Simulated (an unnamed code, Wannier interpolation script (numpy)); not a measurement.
# Strain and the Hall conductivities of CuAu, part 2 of 2

How sensitive is the Hall response of CuAu to the lattice?

unnamed code; LDA, plane waves, spinors with spin–orbit coupling; Wannier interpolation.

So far, spin Hall conductivity: step 4 (sums over the zone) 196; step 7 (interpolation on dense meshes) 229.

The database entry behind the starting cell is an old determination (1936), so it need not match the best structure at ambient conditions.

## 8. SCF on spinors, the unnamed code

Level of this step: LDA plane-wave DFT on spinors with spin-orbit coupling, PAW potentials (unnamed code).

The cell is changed (volume strain -0.060, counted from the unstrained cell), and the chain is run anew.

The cell differs from the one that the last finished run ended in (a 2.866 → 2.753 Å, b 2.866 → 2.753 Å, c 3.757 → 3.610 Å).

input.yaml reads:

```yaml
crystal:
  lattice:
    - [2.75337112, 0.0, 0.0]
    - [0.0, 2.75337112, 0.0]
    - [0.0, 0.0, 3.60977481]
  atoms:
    - { symbol: Cu, position: [0.5, 0.5, 0.5] }
    - { symbol: Au, position: [0.0, 0.0, 0.0] }
kpoints:
  mp_grid: { grid: [8, 8, 6] }
  band_path:
    path:
      - [0.0, 0.0, 0.0]
      - [0.0, 0.5, 0.0]
      - [0.5, 0.5, 0.0]
      - [0.0, 0.0, 0.0]
      - [0.0, 0.0, 0.5]
      - [0.0, 0.5, 0.5]
    npoints: 15
scf:
  occupations: { method: fermi_dirac, width: 0.05 }
  n_extra_bands: 16
  max_iter: 120
hamiltonian:
  xc: lda
magnetization:
  noncollinear: true
  spin_orbit: true
output:
  write_bands: true
  eigenvalues: true
checkpoint:
  write: ck
```

Command:

```console
$ dft run input.yaml --threads 4 --pin off --max-ram 9216MiB --backend cpu --events-out ev --progress --plain --runs-dir out
```

Numbers of over 12 decimals in the logs are rounded to 6 here.

Log:

```text
[...]
Crystal: 2 atoms, lattice volume = 27.366 Å³
Basis set: ecut = 420 eV, 537 PW (Γ)
Bands: 54, of which v1, the nominal top of the filled ones, is band 38 counted from 1 (37 counted from 0)
Symmetry: 16 space group operations + 16 with time reversal
[...]
k-points: 60 of 384
Projection manifold: j_resolved (fully-relativistic pseudo-atomic orbitals)
[...]
k-point 0: bands = [... 34 lower, 18.5490, 18.5490, 18.9675, 18.9675, 22.0153, 22.0153, 28.7487, 28.7487, ... 12 higher]
  k-point 1: bands = [... 34 lower, 18.2995, 18.2995, 18.7388, 18.7388, 20.3557, 20.3557, 30.2905, 30.2905, ... 12 higher]
  k-point 2: bands = [... 34 lower, 18.0002, 18.0002, 18.1773, 18.1773, 18.3052, 18.3052, 32.2199, 32.2199, ... 12 higher]
  k-point 59: bands = [... 34 lower, 18.6371, 18.6371, 24.7698, 24.7698, 25.6383, 25.6383, 26.4875, 26.4875, ... 12 higher]
[key lines of the parts left out:]
SCF converged after 10 iterations
Magnetization: |M| = 0.0000 μB,  M = (+0.0000, +0.0000, +0.0000) μB
Free energy (F): -19457.176816 eV
Fermi energy:    20.243411 eV
```

It took 5.8 s on 4 threads of Intel Xeon Platinum 8488C (Sapphire Rapids), shared host; peak memory 0.6 GiB.

Numbers from this step:

```yaml
fermi_energy: 20.24 eV
```

The run, held to time reversal, converged; its Fermi energy lies at 20.24 eV on this program's zero.

## 9. Overlaps and projections

The Wannier step is made anew for this run.

Trial orbitals: Cu 4s, Cu 4p, Cu 3d, Au 6s, Au 6p and Au 5d (36 spinor functions). The windows are counted from the Fermi energy of the run before: outer to 43.5 eV above it, frozen to 3.0 eV.

input.yaml, the sections that differ from step 8:

```yaml
kpoints:
  mp_grid: { grid: [8, 8, 6] }
checkpoint:
  read: ck
output:
  wannier:
    kmesh: [5, 5, 4]
    projections:
      - { species: Cu, l: s, shell: 4 }
      - { species: Cu, l: p, shell: 4 }
      - { species: Cu, l: d, shell: 3 }
      - { species: Au, l: s, shell: 6 }
      - { species: Au, l: p, shell: 6 }
      - { species: Au, l: d, shell: 5 }
    seedname: w
    disentanglement: { window: [9.59, 63.73], frozen_window: [9.59, 23.24] }
# crystal, scf, hamiltonian, magnetization: as in step 8
```

Log:

```text
[...]
Crystal: 2 atoms, lattice volume = 27.366 Å³
Basis set: ecut = 420 eV, 537 PW (Γ)
Bands: 54, of which v1, the nominal top of the filled ones, is band 38 counted from 1 (37 counted from 0)
Symmetry: 16 space group operations + 16 with time reversal
[...]
k-points: 60 of 384
Projection manifold: j_resolved (fully-relativistic pseudo-atomic orbitals)
[...]
k-point 0: bands = [... 34 lower, 18.5489, 18.5489, 18.9675, 18.9675, 22.0153, 22.0153, 28.7487, 28.7487, ... 12 higher]
  k-point 1: bands = [... 34 lower, 18.2994, 18.2994, 18.7388, 18.7388, 20.3556, 20.3556, 30.2905, 30.2905, ... 12 higher]
  k-point 2: bands = [... 34 lower, 18.0002, 18.0002, 18.1773, 18.1773, 18.3052, 18.3052, 32.2199, 32.2199, ... 12 higher]
  k-point 59: bands = [... 34 lower, 18.6371, 18.6371, 24.7698, 24.7698, 25.6383, 25.6383, 26.4875, 26.4875, ... 12 higher]
[key lines of the parts left out:]
SCF converged after 3 iterations
Magnetization: |M| = 0.0000 μB,  M = (+0.0000, +0.0000, +0.0000) μB
Free energy (F): -19457.176816 eV
Fermi energy:    20.243392 eV
```

Run time: 14 s. Hardware: 4 threads; peak memory 0.85 GiB.

The run wrote the overlaps, projections and energies for the next step.

## 10. Sums over the zone

The script again builds its own model from the overlaps and sums it.

berry.in reads:

```
seed = w
model = projections
fermi_energy = 20.24341
temperature = 300
threads = 4
electrons = 22
meshes = 20 20 16  45 45 36  65 65 52
reduce_mesh = true
outer_window = 9.59 62.32
frozen_window = 9.59 23.24
subspace_iterations = 15
spread_steps = 150
start = atomic
l_leaves_out = 2 5  # p shells of the metals
broadening = 0.05
bands_file = bands.tsv
path = 0 0 0  0 0.5 0  0.5 0.5 0  0 0 0  0 0 0.5  0 0.5 0.5
check_window = 1.5
```

Command:

```console
$ python berry.py berry.in
```

Log:

```text
Wannier interpolation of Berry-phase quantities

 bands 88, functions 36, k-points 100 (5 5 4), neighbours 6
 states in the outer window: 64 to 70; frozen: 22 to 24
 subspace: Omega_I = 22.4175 A^2 after 15 iterations; least singular value of the projections 8.17e-02; spread descent 150 steps; share on the trial orbitals 0.9909
 total spread 28.3545 A^2
   n      centre (A)                     spread (A^2)
   1    0.8023    1.3597    1.8025     0.8059
   2    1.3578    0.8021    1.8018     0.8055
   3    1.3754    1.3768    1.2583     0.8244
   4    1.3759    1.3752    1.2612     0.8391
   5    1.9540    1.3815    1.8006     0.8000
   6    1.9474    1.3622    1.8009     0.8081
[...]
sums are averaged over 32 operations of the point group (16 with time reversal)
 Fermi level of the model for 22 electrons at 300 K: 20.1976 eV (-46 meV from the typed one)

 bands on the path within 1.5 eV of the Fermi level: miss against the run's own, r.m.s. 36.6 meV, largest 96 meV (392 levels)
 model ready after 31 s

 anomalous Hall conductivity at the Fermi level (S/cm)
   mesh            T = 0: yz          zx          xy    |  T: yz          zx          xy       seconds   points summed
   20   20   16          0.0         0.0         0.0  |         0.0         0.0         0.0       8.9      6400
   45   45   36          0.0         0.0         0.0  |         0.0         0.0         0.0       9.3      7500
   65   65   52          0.0         0.0         0.0  |         0.0         0.0         0.0      23.3     19600
 mesh 20 20 16: spin Hall z:xy x:yz y:zx     147.4     233.1     201.3; orbital     643.9      92.7     724.0; Nernst   0.000   0.000   0.000
 mesh 45 45 36: spin Hall z:xy x:yz y:zx     167.2     205.6     222.1; orbital     619.3      94.4     674.6; Nernst   0.000   0.000   0.000
 mesh 65 65 52: spin Hall z:xy x:yz y:zx     163.8     205.4     218.0; orbital     629.1      91.9     697.6; Nernst   0.000   0.000   0.000
 largest part removed by the averaging on the shifted mesh 20 20 16 (noise of model and mesh): ahc 4, shc 32, ohc 195

 at the Fermi level, T = 300 K: states below 21.998, density of states 0.605 /eV a cell
[...]
plasma energies xx yy zz (eV):    7.455    7.455    8.262
[...]
spin Hall conductivity ((hbar/e) S/cm); rows current, columns field
   x         0.0        0.0        0.0
             0.0        0.0      205.4
             0.0     -218.0        0.0
   y         0.0        0.0     -205.4
             0.0        0.0        0.0
           218.0        0.0        0.0
   z         0.0      163.8        0.0
          -163.8        0.0        0.0
             0.0        0.0        0.0
 orbital (atom-centred) Hall conductivity ((hbar/e) S/cm); rows current, columns field
   x         0.0        0.0        0.0
             0.0        0.0       91.9
             0.0     -697.6        0.0
   y         0.0        0.0      -91.9
             0.0        0.0        0.0
           697.6        0.0        0.0
   z         0.0      629.1        0.0
          -629.1        0.0        0.0
             0.0        0.0        0.0
[...]
done after 72 s
```

Run time: 73 s. Hardware: 4 threads; peak memory 0.44 GiB.

Counting electrons on the dense mesh moves the Fermi energy by -46 meV from the typed one; the mesh and smearing of the self-consistent run and the miss of the model all enter. All sums of the script use the moved value.

The model follows the run's bands within 1.5 eV of the Fermi energy to 37 meV r.m.s. and 96 meV at worst, inside the 50 and 400 meV that were set as limits.

On the meshes from coarse to fine the spin Hall component z:xy at 300 K reads 147, 167 and 164 (hbar/e) S/cm. The last step changes it by about 2 %.

## 11. The runs together

| run | spin Hall conductivity ((hbar/e) S/cm) | miss along the path near the Fermi energy, r.m.s. (eV) | core-minutes |
| --- | --- | --- | --- |
| unstrained | 196 | 0.0344 | 5.2 |
| volume strain +0.060 | 229 | 0.0310 | 5.5 |
| volume strain -0.060 | 164 | 0.0366 | 6.2 |

The runs together, line z:xy. Table of spin Hall conductivity, z:xy by shift of the Fermi energy, zero at the neutral filling; values in (hbar/e) S/cm:

| shift of the Fermi energy (eV) | unstrained | volume strain +0.060 | volume strain -0.060 |
| --- | --- | --- | --- |
| -1.50 | 1644 | 1973 | 1255 |
| -1.40 | 1123 | 1331 | 972 |
| -1.30 | 891 | 921 | 803 |
| -1.20 | 736 | 764 | 700 |
| -1.10 | 643 | 667 | 627 |
| -1.00 | 574 | 586 | 571 |
| -0.90 | 527 | 527 | 525 |
| -0.80 | 495 | 494 | 485 |
| -0.65 | 452 | 463 | 434 |
| -0.55 | 425 | 448 | 401 |
| -0.45 | 394 | 430 | 372 |
| -0.35 | 362 | 407 | 339 |
| -0.25 | 326 | 375 | 305 |
| -0.15 | 282 | 329 | 261 |
| -0.05 | 228 | 269 | 204 |
| 0.00 | 196 | 229 | 164 |
| 0.05 | 163 | 181 | 120 |
| 0.15 | 98.3 | 68.6 | 47.5 |
| 0.25 | 53.3 | 17.6 | -1.4 |
| 0.35 | 40.7 | 37.5 | -24.7 |
| 0.45 | 49.2 | 85.3 | -20.5 |
| 0.55 | 65.4 | 196 | -10.9 |
| 0.65 | 84.2 | 245 | 4.9 |
| 0.80 | 112 | 247 | 30.8 |
| 0.90 | 125 | 240 | 50.8 |
| 1.00 | 136 | 236 | 67.4 |
| 1.10 | 143 | 230 | 77.2 |
| 1.20 | 149 | 222 | 90 |
| 1.30 | 151 | 214 | 97.7 |
| 1.40 | 152 | 208 | 104 |
| 1.50 | 152 | 201 | 107 |

The three components z:xy, x:yz and y:zx, in (ħ/e) S/cm:

| run | z:xy | x:yz | y:zx |
| --- | --- | --- | --- |
| unstrained | 196 | 221 | 212 |
| volume strain +0.060 | 229 | 265 | 230 |
| volume strain -0.060 | 164 | 205 | 218 |

## 12. What came out

```json
{
 "spin Hall conductivity z:xy, unstrained": "196 (hbar/e) S/cm, in doubt",
 "spin Hall conductivity z:xy, volume strain +0.060": "229 (hbar/e) S/cm",
 "spin Hall conductivity z:xy, volume strain -0.060": "164 (hbar/e) S/cm"
}
```

What this shows: The component that moves most, z:xy, spans 164 to 229 (ħ/e) S/cm over the 3 runs whose values stand. Atoms moved with the cell and were not relaxed. In doubt for unstrained: the spin Hall value (not converged in the mesh). The key l_leaves_out is set in some of the runs alone, so the orbital Hall values in their logs rest on different operators. Only the intrinsic part is computed; wherever there are carriers, scattering adds side-jump and skew parts of either sign.

[Logs and program files are shortened in this print: banners, set-up blocks, solver, clock and traceback lines can be left out without a mark of their own.]

[Logs are printed without paths, hosts, clocks, repeated set-up lines and the standing remarks that a program may print on its own settings, such as how far it seeks lower states.]

[Hosts, paths, dates, database ids (printed as entryN), source tags and the programs' standing remarks are cut or masked in the printed files.]

[Where a cell is said to come from a database of computed structures, the database is the Materials Project.]

[Lattice constants of own cells that a recipe calls measured were typed without a cited source.]
